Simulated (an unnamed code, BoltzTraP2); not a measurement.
**Band extrema and thermoelectric coefficients of RaF2**

Aim: where do the bands of RaF2 have their extrema, how heavy are electrons and holes, and what Seebeck coefficient follows?

Calculated with the unnamed code; DFT PBEsol, scalar-relativistic, plane waves, PAW.

The database entry behind the starting cell is an old determination (1936), so it need not match the best structure at ambient conditions.

## 1. The starting structure

Symmetry: Fm-3m, No. 225, cubic system. The conventional cell has a = 6.368 Å, b = 6.368 Å, c = 6.368 Å, α = 90.00°, β = 90.00°, γ = 90.00°. Nearest to Ra lie 8 F at 2.76 Å. Nearest to F lie 4 Ra at 2.76 Å. Farther neighbours and most contacts between anions are not listed.

## 2. A first look on a coarse mesh

A cheap first run: it tells metal from semiconductor and sets the mesh and the occupations of what follows.

Input file input.yaml:

```yaml
crystal:
  lattice:
    - [0.0, 3.184, 3.184]
    - [3.184, 0.0, 3.184]
    - [3.184, 3.184, 0.0]
  atoms:
    - { symbol: Ra, position: [0.0, 0.0, 0.0] }
    - { symbol: F, position: [0.25, 0.25, 0.25] }
    - { symbol: F, position: [0.75, 0.75, 0.75] }
kpoints:
  mp_grid: { grid: [6, 6, 6] }
hamiltonian:
  xc: pbesol
scf:
  occupations: { method: gaussian, width: 0.05 }
output:
  forces: true
  stress: true
  eigenvalues: true
```

On the command line:

```
$ dft run input.yaml --threads 4 --pin off --max-ram 9216MiB --backend cpu --events-out ev --progress --plain --runs-dir out
```

Numbers of over 12 decimals in the logs are rounded to 6 here.

Log:

```text
Engine: dft, aarch64-unknown-linux-gnu
Pseudopotentials: kind: paw
Pseudopotential: Ra, paw, valence charge 20, recommended cutoff 540 eV (normal), Ra.paw
Pseudopotential: F, paw, valence charge 7, recommended cutoff 420 eV (normal), F.paw
Functional definition: PBEsol
  exchange = pbesol_x
  correlation = pbesol_c
Crystal: 3 atoms, lattice volume = 64.558 Å³
Basis set: ecut = 540 eV, 1837 PW (Γ), exchange–correlation on 80×80×80 points (8 copies of the dense FFT grid, shifted against one another)
Bands: 21, of which v1, the nominal top of the filled ones, is band 17 counted from 1 (16 counted from 0)
Symmetry: 48 space group operations
Space group: Fm-3m (ITA 225), of the structure as read, at distance tolerance 4.0e-5 Å
k-points: 16 of 216
Non-local potential: Ra, projectors of the file, l = 0: 3, l = 1: 3, l = 2: 3, l = 3: 3
Non-local potential: F, projectors of the file, l = 0: 2, l = 1: 2, l = 2: 1
PAW form: soft (Blöchl's): semilocal exchange-correlation on the pseudo side does not see the compensation charge
PAW frozen core: Ra, regenerated for the run's functional, and the local potential with it (the file was generated under x = pbe(κ = 0.804, μ = 0.219515), c = pbe(β = 0.066725))
PAW frozen core: F, regenerated for the run's functional, and the local potential with it (the file was generated under x = pbe(κ = 0.804, μ = 0.219515), c = pbe(β = 0.066725))
PAW one-centre angular grid: Ra, 590 points (default); XC on 64 Gauss nodes
PAW one-centre angular grid: F, 110 points (default); XC on 64 Gauss nodes
Initial density: superposition of atomic densities (chi_scale 0.1, normalization cell, long waves kept (reshape's long-wave potential 0.00 eV rms))
Initial wavefunctions: pseudopotential atomic-orbital guess
Functional: x = pbesol(κ = 0.804, μ = 0.123457), c = pbesol(β = 0.046)
SCF iter   1: F=—  HF=-16800.466273 eV  |F-HF|=—  |Δ(HF+E_count)|=         —  Δρ=2.34e-1  dr2=3.31e1  ethr=3.10e-3  ⟨swp⟩=9.8  Hψ=2264  notcnv=0
preconditioner: auto → none  [insulator: Δε(μ)=2.296 eV  Ē_g=12.792 eV  σ=0.050 eV  W_gap=1.00  n_scr=14 (ndim 8)  ℏωp=21.7 eV  f_vac=0.027  D(μ)=0.00/eV (n_scr^D=0)  ε∞_Penn≈3.9]
SCF iter   2: F=—  HF=-16797.099067 eV  |F-HF|=—  |Δ(HF+E_count)|=    3.37e0  Δρ=1.97e-1  dr2=1.60e1  ethr=3.10e-3  ⟨swp⟩=6.1  Hψ=1149  notcnv=0
SCF iter   3: F=—  HF=-16792.114795 eV  |F-HF|=—  |Δ(HF+E_count)|=    4.98e0  Δρ=3.14e-2  dr2=5.73e-1  ethr=3.10e-3  ⟨swp⟩=4.5  Hψ=906  notcnv=0
SCF iter   4: F=—  HF=-16792.065729 eV  |F-HF|=—  |Δ(HF+E_count)|=   4.91e-2  Δρ=1.65e-2  dr2=1.23e-1  ethr=1.69e-3  ⟨swp⟩=2.8  Hψ=721  notcnv=0
SCF iter   5: F=—  HF=-16792.040327 eV  |F-HF|=—  |Δ(HF+E_count)|=   2.54e-2  Δρ=1.41e-3  dr2=1.21e-3  ethr=3.62e-4  ⟨swp⟩=3.1  Hψ=646  notcnv=0
SCF iter   6: F=—  HF=-16792.041495 eV  |F-HF|=—  |Δ(HF+E_count)|=   1.17e-3  Δρ=3.10e-4  dr2=4.52e-5  ethr=3.56e-6  ⟨swp⟩=2.0  Hψ=570  notcnv=0
SCF iter   7: F=—  HF=-16792.041593 eV  |F-HF|=—  |Δ(HF+E_count)|=   9.85e-5  Δρ=5.82e-5  dr2=2.45e-6  ethr=1.33e-7  ⟨swp⟩=2.0  Hψ=478  notcnv=0
SCF iter   8: F=—  HF=-16792.041594 eV  |F-HF|=—  |Δ(HF+E_count)|=   5.23e-7  Δρ=2.67e-5  dr2=4.81e-7  ethr=7.20e-9  ⟨swp⟩=2.2  Hψ=468  notcnv=0
SCF iter   9: F=-16792.041594 eV  HF=-16792.041594 eV  |F-HF|=7.62e-9  |Δ(HF+E_count)|=   8.88e-8  Δρ=3.60e-6  dr2=1.04e-8  ethr=2.94e-10  ⟨swp⟩=9.4  Hψ=1994  notcnv=0
SCF 1 converged in 9 iterations: F = -16792.041594 eV  dr2 = 1.04e-8
  greatest PAW one-centre occupation: 0.994 electrons in one spin orbital (limit 2), on the Ra atom at site 0 (counted from 0), in its partial waves of l = 2
SCF converged after 9 iterations
Free energy (F): -16792.041594 eV
Harris-Foulkes:  -16792.041594 eV  (|F-HF|=7.62e-9)
Internal energy: -16792.041594 eV  (E = F + TS)
E sigma→0 (E₀):  -16792.041594 eV
Fermi energy:    7.623020 eV
--- Per-component energies (eV) ---
  E_band       = -599.301599
  E_kinetic    = 738.707426
  E_local      = -4094.707365  (includes V_loc(G=0)·N_el)
  E_nonlocal   = 636.222294
  E_hartree    = 1537.419173
  E_xc         = -752.977138
  E_vxc        = -400.772418  (∫ρ·V_xc dr)
  E_paw        = -11647.007379  (= ΣΔE_a)
  E_vpaw       = -553.587822  (= ΣTr[D̂ρ^β])
  E_aug_tail   = 0.001364  (compensation charges beyond the density's cutoff)
  E_ewald      = -3210.003068
  E_core_change = 0.303100  (= ΣΔE_core)
  E_smearing   = -0.000000  (= −TS)
  E_closure    = 0.000000  (closes the sum)
  Σ components = -16792.041594   (vs F -16792.041594, Δ=0.00e0)
--- Forces (eV/Å), atoms counted from 1 ---
  atom   1  Ra    -0.00000000     0.00000000     0.00000000
  atom   2  F     -0.00000000    -0.00000000     0.00000000
  atom   3  F     -0.00000000    -0.00000000    -0.00000000
  max |Σ_I F_I| component: 3.24e-17 eV/Å
--- Stress (GPa, compression-positive) ---
       -0.961543       0.000000       0.000000
        0.000000      -0.961543       0.000000
       -0.000000       0.000000      -0.961543
  P = ⅓ Tr σ = -0.9615 GPa (-9.615 kbar)
--- Band table (eV; the first three rows and the last of 16) ---
  k-point 0: bands = [... 13 lower, 3.1844, 4.4929, 4.4929, 4.4929, 10.6068, 14.3775, 14.3775, 16.4906]
  k-point 1: bands = [... 13 lower, 3.4772, 4.2961, 4.4854, 4.4854, 11.2816, 14.2843, 14.2843, 16.0759]
  k-point 2: bands = [... 13 lower, 3.9366, 4.1173, 4.5018, 4.5018, 12.5993, 14.1957, 14.1957, 14.9489]
  k-point 15: bands = [... 13 lower, 4.2837, 4.3144, 4.3769, 4.4454, 12.0357, 14.3666, 15.1077, 15.6390]
```

Run time: 1.1 s. Hardware: 4 threads of Arm Neoverse V1, shared host; peak memory 0.43 GiB; 3.5 s of CPU time.

Reading the cycles: dr2 is the Hartree energy of the density residual (eV), the measure of convergence; HF is the Harris–Foulkes estimate of the energy, which meets the free energy F at convergence.

This step gave:

| Quantity | Value |
| --- | --- |
| free energy | -16792.0416 eV |
| pressure | -0.9615 GPa |
| energy per atom | -5597.3472 eV |
| volume per atom | 21.52 Å³/atom |
| VBM k | 0.1667, 0.3333, -0.5 |
| CBM k | 0, 0, 0 |
| gap on the ground-state mesh | 5.969 eV |
| direct gap on the ground-state mesh | 6.114 eV |

The cell starts near rest (-1.0 GPa), and the mesh shows a gap of 5.97 eV.

## 3. The cell as tabulated

The cell keeps its given size, so that the results do not carry the functional's error in volume. Symmetry or small forces leave the ions in place.

input.yaml, the sections that differ from step 2:

```yaml
scf:
  occupations: { method: gaussian, width: 0.02 }
output:
  forces: true
  stress: true
  eigenvalues: true
  populations: true
  write_density: true
  write_potential: true
  elf: true
  volumetric_format: npy
# crystal, kpoints, hamiltonian: as in step 2
```

Log:

```text
[...]
Crystal: 3 atoms, lattice volume = 64.558 Å³
Basis set: ecut = 540 eV, 1837 PW (Γ), exchange–correlation on 80×80×80 points (8 copies of the dense FFT grid, shifted against one another)
Bands: 21, of which v1, the nominal top of the filled ones, is band 17 counted from 1 (16 counted from 0)
Symmetry: 48 space group operations
[...]
k-points: 16 of 216
[...]
SCF iter   1: F=—  HF=-16800.466238 eV  |F-HF|=—  |Δ(HF+E_count)|=         —  Δρ=2.34e-1  dr2=3.31e1  ethr=3.10e-3  ⟨swp⟩=10.1  Hψ=2319  notcnv=0
[...]
SCF iter   9: F=-16792.041594 eV  HF=-16792.041594 eV  |F-HF|=6.85e-9  |Δ(HF+E_count)|=   8.59e-8  Δρ=3.39e-6  dr2=9.51e-9  ethr=2.94e-10  ⟨swp⟩=12.9  Hψ=2961  notcnv=0
SCF 1 converged in 9 iterations: F = -16792.041594 eV  dr2 = 9.51e-9
[...]
SCF converged after 9 iterations
Free energy (F): -16792.041594 eV
[...]
Internal energy: -16792.041594 eV  (E = F + TS)
E sigma→0 (E₀):  -16792.041594 eV
Fermi energy:    7.622464 eV
[...]
--- Stress (GPa, compression-positive) ---
       -0.961550      -0.000000       0.000000
        0.000000      -0.961550      -0.000000
       -0.000000      -0.000000      -0.961550
  P = ⅓ Tr σ = -0.9616 GPa (-9.616 kbar)
--- Band table (eV; the first three rows and the last of 16) ---
  k-point 0: bands = [... 13 lower, 3.1844, 4.4929, 4.4929, 4.4929, 10.6068, 14.3775, 14.3775, 16.4906]
  k-point 1: bands = [... 13 lower, 3.4772, 4.2961, 4.4854, 4.4854, 11.2816, 14.2843, 14.2843, 16.0759]
  k-point 2: bands = [... 13 lower, 3.9366, 4.1173, 4.5018, 4.5018, 12.5993, 14.1957, 14.1957, 14.9489]
  k-point 15: bands = [... 13 lower, 4.2837, 4.3144, 4.3769, 4.4454, 12.0357, 14.3666, 15.1077, 15.6390]
--- Löwdin populations: 3 sites ---
  site symbol       q [e]
     0     Ra     18.2139
     1      F      7.7825
     2      F      7.7825
  spilling = 0.006500 (of n_electrons = 34.000000)
```

Elapsed: 1.3 s, on 4 threads; peak memory 0.44 GiB.

Numbers from this step:

```yaml
pressure: -0.9616 GPa
```

Valence density in the ac plane of a cell with a along [110], b along [-110] and c along [001] of the cube at fractional y = 0.000, with atoms of Ra and F within 0.2 Å of it. It is the smooth field of the valence electrons, not physical close to the nuclei.

Ten steps, logarithmic in the rise over the least value, from '0' (0 e/Å³) to '9' (20 e/Å³), each cell a mean:
```
8742100012478863100001368
6531112111356642112211246
3321245421233321135531123
1111478731011111258852111
0001478731000000258852000
0000246420000000135531000
0000112110000000012210000
0000000000000000000000000
0000000000000000000000000
0000011100000000001100000
0000133310000000123321000
0001367631000000247742000
0001479741000000268862000
2211367631122211247742112
4421134311244432123321234
7642111112467753111111357
9752100012589863100001368
```
Columns run along a (9.0 Å), rows up along c (6.4 Å), edges of the conventional cell, whose origin can differ from the input's. Atoms in or near the plane, at fractional coordinates: Ra at (0.00, 0.00), Ra at (0.50, 0.00), F at (0.25, 0.25), F at (0.75, 0.25), F at (0.25, 0.75), F at (0.75, 0.75).

ELF in the ac plane of a cell with a along [110], b along [-110] and c along [001] of the cube at fractional y = 0.000, with atoms of Ra and F within 0.2 Å of it. It is the smooth field of the valence electrons, not physical close to the nuclei.

Ten even steps from '0' (0.00) to '9' (0.79), each cell a mean:
```
0486101126830168401114861
6883156524776786236632686
9851599952589972389973379
6413898983146621698895136
1004997994001102798897201
0004899973000002699996200
0002467641000001357653100
0000011100000000011110000
0000000000000000000000000
0000233320000000123321000
0003689863000001478874100
0004899984000002799996200
3114996994013212797797112
8632799972278842499994158
8862379732688884268852488
3685124215863477313313774
0377200027820058400005850
```
Columns run along a (9.0 Å), rows up along c (6.4 Å), edges of the conventional cell, whose origin can differ from the input's. Atoms in or near the plane, at fractional coordinates: Ra at (0.00, 0.00), Ra at (0.50, 0.00), F at (0.25, 0.25), F at (0.75, 0.25), F at (0.25, 0.75), F at (0.75, 0.75).

Electrostatic potential energy in the ac plane of a cell with a along [110], b along [-110] and c along [001] of the cube at fractional y = 0.000, with atoms of Ra and F within 0.2 Å of it. With pseudopotentials it is smooth inside the atoms' cores, unlike the true potential.

Ten even steps from '_' (-85 eV) to '@' (12 eV), each cell a mean:
```
##__==%%@@@@@@@@@@%%==__##==..##@@@@@@@@@@@@##__==
__--##@@@@@@@@@@@@@@##--__..++%%@@@@@@@@@@@@%%++..
##%%%%@@@@%%##%%@@@@%%%%####%%@@@@@@####@@@@@@%%##
@@@@@@@@%%++++++@@@@@@@@@@@@@@@@@@##++++##@@@@@@@@
@@@@@@@@%%++++++@@@@@@@@@@@@@@@@@@##++++##@@@@@@@@
@@@@@@@@@@%%##%%@@@@@@@@@@@@@@@@@@@@####@@@@@@@@@@
@@@@@@@@@@@@@@@@@@@@@@@@@@@@@@@@@@@@@@@@@@@@@@@@@@
@@@@@@@@@@@@@@@@@@@@@@@@@@@@@@@@@@@@@@@@@@@@@@@@@@
@@@@@@@@@@@@@@@@@@@@@@@@@@@@@@@@@@@@@@@@@@@@@@@@@@
@@@@@@@@@@@@@@@@@@@@@@@@@@@@@@@@@@@@@@@@@@@@@@@@@@
@@@@@@@@@@@@@@@@@@@@@@@@@@@@@@@@@@@@@@@@@@@@@@@@@@
@@@@@@@@@@**++**@@@@@@@@@@@@@@@@@@%%****%%@@@@@@@@
@@@@@@@@%%++==++%%@@@@@@@@@@@@@@@@**++++##@@@@@@@@
%%%%@@@@@@**++**@@@@@@%%%%%%@@@@@@%%++++%%@@@@@@%%
==**%%@@@@@@%%@@@@@@%%**==++##%%@@@@@@@@@@@@%%##++
..__**%%@@@@@@@@@@%%**__::__--%%@@@@@@@@@@@@##--__
@@::==%%@@@@@@@@@@%%--::@@##__##@@@@@@@@@@@@##__##
```
Columns run along a (9.0 Å; values clipped at the 3rd and 97th percentile), rows up along c (6.4 Å), edges of the conventional cell, whose origin can differ from the input's. Atoms in or near the plane, at fractional coordinates: Ra at (0.00, 0.00), Ra at (0.50, 0.00), F at (0.25, 0.25), F at (0.75, 0.25), F at (0.25, 0.75), F at (0.75, 0.75).

## 4. Bands over the whole zone

A mesh of 16×16×16 points at fixed density shows where the extrema lie and feeds the interpolation.

input.yaml, the sections that differ from step 3:

```yaml
kpoints:
  mp_grid: { grid: [6, 6, 6] }
  band_path:
    path:
      - [[0.0, 0.0, 0.0], [0.5, 0.0, 0.5], [0.625, 0.25, 0.625]]
      - [[0.375, 0.375, 0.75], [0.0, 0.0, 0.0], [0.5, 0.5, 0.5], [0.5, 0.25, 0.75], [0.5, 0.0, 0.5]]
    npoints: 8
scf:
  occupations: { method: gaussian, width: 0.01 }
  n_extra_bands: 9
output:
  eigenvalues: true
  boltztrap: { nscf_kmesh: [16, 16, 16] }
checkpoint:
  read: start.run
  write: ck
  compress: false
  write_wavefunctions: false
  write_every: 100000
# crystal, hamiltonian: as in step 3
```

Log:

```text
Warning: checkpoint.read: basis.xc_grid differs: saved 2, current 1 (points along each axis for each point of the dense box; where the key is left out runs that use forces, runs that use the stress, dielectric runs by a finite field, finite-displacement phonons, runs of phonons.displacement_patterns under a GGA or a meta-GGA, phonons by method: dfpt, dielectric runs by the response, runs on support functions, runs on [...]
[...]
Crystal: 3 atoms, lattice volume = 64.558 Å³
Basis set: ecut = 540 eV, 1837 PW (Γ)
Bands: 26, of which v1, the nominal top of the filled ones, is band 17 counted from 1 (16 counted from 0)
Symmetry: 48 space group operations
[...]
k-points: 16 of 216
[...]
iter 1 solved again at ethr=7.10e-7 eV; its pass at ethr=3.10e-3 eV (dr2=2.41e-4 eV) is discarded
SCF iter   1: F=—  HF=-16792.041652 eV  |F-HF|=—  |Δ(HF+E_count)|=         —  Δρ=2.97e-6  dr2=7.20e-9  ethr=7.10e-7  ⟨swp⟩=3.7  Hψ=3622  notcnv=0
eigensolver tolerance schedule: the retry pair's looser diagonalisation over-reported the residual by 33526.40 of it (diagonalisation noise at an unbounded share of the residual, at the tolerance the schedule requests for it); recorded, not acted on — ethr = c·dr2/N_el stays at c = 1.0e-1
[...]
SCF iter   2: F=—  HF=-16792.041653 eV  |F-HF|=—  |Δ(HF+E_count)|=   9.20e-7  Δρ=2.35e-6  dr2=1.31e-9  ethr=2.12e-11  ⟨swp⟩=6.2  Hψ=1754  notcnv=0
SCF iter   3: F=-16792.041653 eV  HF=-16792.041653 eV  |F-HF|=4.37e-11  |Δ(HF+E_count)|=  2.15e-10  Δρ=6.03e-7  dr2=2.77e-10  ethr=3.84e-12  ⟨swp⟩=1.0  Hψ=1072  notcnv=0
SCF 1 converged in 3 iterations: F = -16792.041653 eV  dr2 = 2.77e-10
[...]
NSCF: frozen V_eff on 50 k-points
[...]
SCF converged after 3 iterations
Free energy (F): -16792.041653 eV
[...]
Internal energy: -16792.041653 eV  (E = F + TS)
E sigma→0 (E₀):  -16792.041653 eV
Fermi energy:    7.622459 eV
[...]
--- Band table (eV; the first three rows and the last of 16) ---
  k-point 0: bands = [... 13 lower, 3.1845, 4.4930, 4.4930, 4.4930, 10.6069, 14.3775, 14.3775, 16.4907, ... 5 higher]
  k-point 1: bands = [... 13 lower, 3.4773, 4.2962, 4.4855, 4.4855, 11.2816, 14.2844, 14.2844, 16.0760, ... 5 higher]
  k-point 2: bands = [... 13 lower, 3.9367, 4.1174, 4.5019, 4.5019, 12.5994, 14.1958, 14.1958, 14.9489, ... 5 higher]
  k-point 15: bands = [... 13 lower, 4.2838, 4.3145, 4.3770, 4.4455, 12.0357, 14.3666, 15.1077, 15.6390, ... 5 higher]
```

It took 4.6 s on 4 threads; peak memory 0.49 GiB; 17 s of CPU time.

Numbers from this step:

```yaml
free_energy: -16792.0417 eV
```

Electronic bands along the path, in eV, zero at the Fermi level of the run; v1 is the highest filled band, c1 the lowest empty one:

| point | v4 | v3 | v2 | v1 | c1 | c2 | c3 | c4 |
| --- | --- | --- | --- | --- | --- | --- | --- | --- |
| Γ | -4.44 | -3.13 | -3.13 | -3.13 | 2.98 | 6.75 | 6.75 | 8.87 |
| halfway | -3.91 | -3.90 | -3.03 | -3.03 | 4.58 | 6.09 | 7.36 | 7.52 |
| X | -3.42 | -3.28 | -3.09 | -3.09 | 4.23 | 6.30 | 8.65 | 9.56 |
| halfway | -3.34 | -3.29 | -3.15 | -3.11 | 4.30 | 6.42 | 8.11 | 8.96 |
| U | -3.33 | -3.32 | -3.18 | -3.15 | 4.50 | 6.66 | 7.41 | 8.19 |
| jump to K | -3.33 | -3.32 | -3.18 | -3.15 | 4.50 | 6.66 | 7.41 | 8.19 |
| halfway | -3.78 | -3.69 | -3.21 | -2.99 | 4.76 | 6.43 | 6.51 | 7.87 |
| Γ | -4.44 | -3.13 | -3.13 | -3.13 | 2.98 | 6.75 | 6.75 | 8.87 |
| halfway | -3.86 | -3.48 | -3.13 | -3.13 | 4.32 | 6.60 | 6.60 | 7.96 |
| L | -3.77 | -3.25 | -3.09 | -3.09 | 5.92 | 6.25 | 6.56 | 6.56 |
| halfway | -3.74 | -3.28 | -3.13 | -3.06 | 4.97 | 6.55 | 6.89 | 7.57 |
| W | -3.33 | -3.31 | -3.26 | -3.26 | 4.49 | 7.21 | 7.29 | 7.29 |
| halfway | -3.37 | -3.30 | -3.19 | -3.14 | 4.35 | 6.55 | 7.78 | 8.45 |
| X | -3.42 | -3.28 | -3.09 | -3.09 | 4.23 | 6.30 | 8.65 | 9.56 |

The electronic bands as a text plot (rows in eV, shown from -4.5 to 6.6 only):

```
    6.3 |  +++     ++++++     +++++             ++  +++      ++++
    5.9 |     ++                                ++++
    5.4 |                                      +    ++
    4.9 |                  ++++++            ++       ++
    4.5 |     +++++++  ++++                 +           ++++++++
    4.0 |    +       ++          ++        +                    +
    3.6 |  ++                      ++    ++
    3.1 |++                          ++++
    2.6 |
    2.2 |
    1.7 |
    1.2 |
    0.8 |
    0.3 |
   -0.1 |
   -0.6 |
   -1.1 |
   -1.5 |
   -2.0 |
   -2.5 |
   -2.9 |************************************************    ****
   -3.4 | ***     ********************  *************************
   -3.8 |    ******        ********         ************
   -4.3 |*****  ************    *****************      **********
         Γ           X  U|K            Γ         L        W     X
```

The path shows an indirect gap of 5.94 eV (valence top between K and Γ, conduction bottom at Γ). The least direct gap is 6.11 eV.

## 5. Locating the extrema

An extremum need not lie on a mesh point. Small steps around each candidate give slope and curvature, and a Newton step moves towards the true extremum.

input.yaml, the sections that differ from step 4:

```yaml
kpoints:
  mp_grid: { grid: [6, 6, 6] }
output:
  eigenvalues: true
  eigenstates:
    kpoints:
      - [0.0, 0.25, -0.25]
      - [0.0, 0.277063294, -0.222936706]
      - [0.027063294, 0.25, -0.222936706]
      - [0.027063294, 0.277063294, -0.25]
      - [0.019136639, 0.269136639, -0.211726723]
      - [-0.019136639, 0.269136639, -0.25]
      - [0.019136639, 0.288273277, -0.230863361]
      - [-0.019136639, 0.25, -0.230863361]
      - [0.038273277, 0.269136639, -0.230863361]
      - [0.0, 0.230863361, -0.230863361]
      - [0.0, 0.222936706, -0.277063294]
      - [-0.027063294, 0.25, -0.277063294]
      - [-0.027063294, 0.222936706, -0.25]
      - [-0.019136639, 0.230863361, -0.288273277]
      - [0.019136639, 0.230863361, -0.25]
      - [-0.019136639, 0.211726723, -0.269136639]
      - [0.019136639, 0.25, -0.269136639]
      - [-0.038273277, 0.230863361, -0.269136639]
      - [0.0, 0.269136639, -0.269136639]
# crystal, hamiltonian, scf, checkpoint: as in step 4
```

Log:

```text
[...]
Crystal: 3 atoms, lattice volume = 64.558 Å³
Basis set: ecut = 540 eV, 1837 PW (Γ)
Bands: 26, of which v1, the nominal top of the filled ones, is band 17 counted from 1 (16 counted from 0)
Symmetry: 48 space group operations
[...]
k-points: 16 of 216
[...]
SCF iter   3: F=-16792.041653 eV  HF=-16792.041653 eV  |F-HF|=4.37e-11  |Δ(HF+E_count)|=  2.15e-10  Δρ=6.03e-7  dr2=2.77e-10  ethr=3.84e-12  ⟨swp⟩=1.0  Hψ=1072  notcnv=0
SCF 1 converged in 3 iterations: F = -16792.041653 eV  dr2 = 2.77e-10
[...]
SCF converged after 3 iterations
Free energy (F): -16792.041653 eV
[...]
Internal energy: -16792.041653 eV  (E = F + TS)
E sigma→0 (E₀):  -16792.041653 eV
Fermi energy:    7.622459 eV
[...]
--- Band table (eV; the first three rows and the last of 16) ---
  k-point 0: bands = [... 13 lower, 3.1845, 4.4930, 4.4930, 4.4930, 10.6069, 14.3775, 14.3775, 16.4907, ... 5 higher]
  k-point 1: bands = [... 13 lower, 3.4773, 4.2962, 4.4855, 4.4855, 11.2816, 14.2844, 14.2844, 16.0760, ... 5 higher]
  k-point 2: bands = [... 13 lower, 3.9367, 4.1174, 4.5019, 4.5019, 12.5994, 14.1958, 14.1958, 14.9489, ... 5 higher]
  k-point 15: bands = [... 13 lower, 4.2838, 4.3145, 4.3770, 4.4455, 12.0357, 14.3666, 15.1077, 15.6390, ... 5 higher]
```

Elapsed: 1.2 s, on 4 threads; peak memory 0.42 GiB; 3.9 s of CPU time.

(Continued in part 2 of 3.)

[Launcher and loader lines and one remark on files are left out of these logs.]

[Logs are printed without paths, hosts, clocks, repeated set-up lines and the standing remarks that a program may print on its own settings, such as how far it seeks lower states.]

[Hosts, paths, dates, database ids (printed as entryN), source tags and the programs' standing remarks are cut or masked in the printed files.]
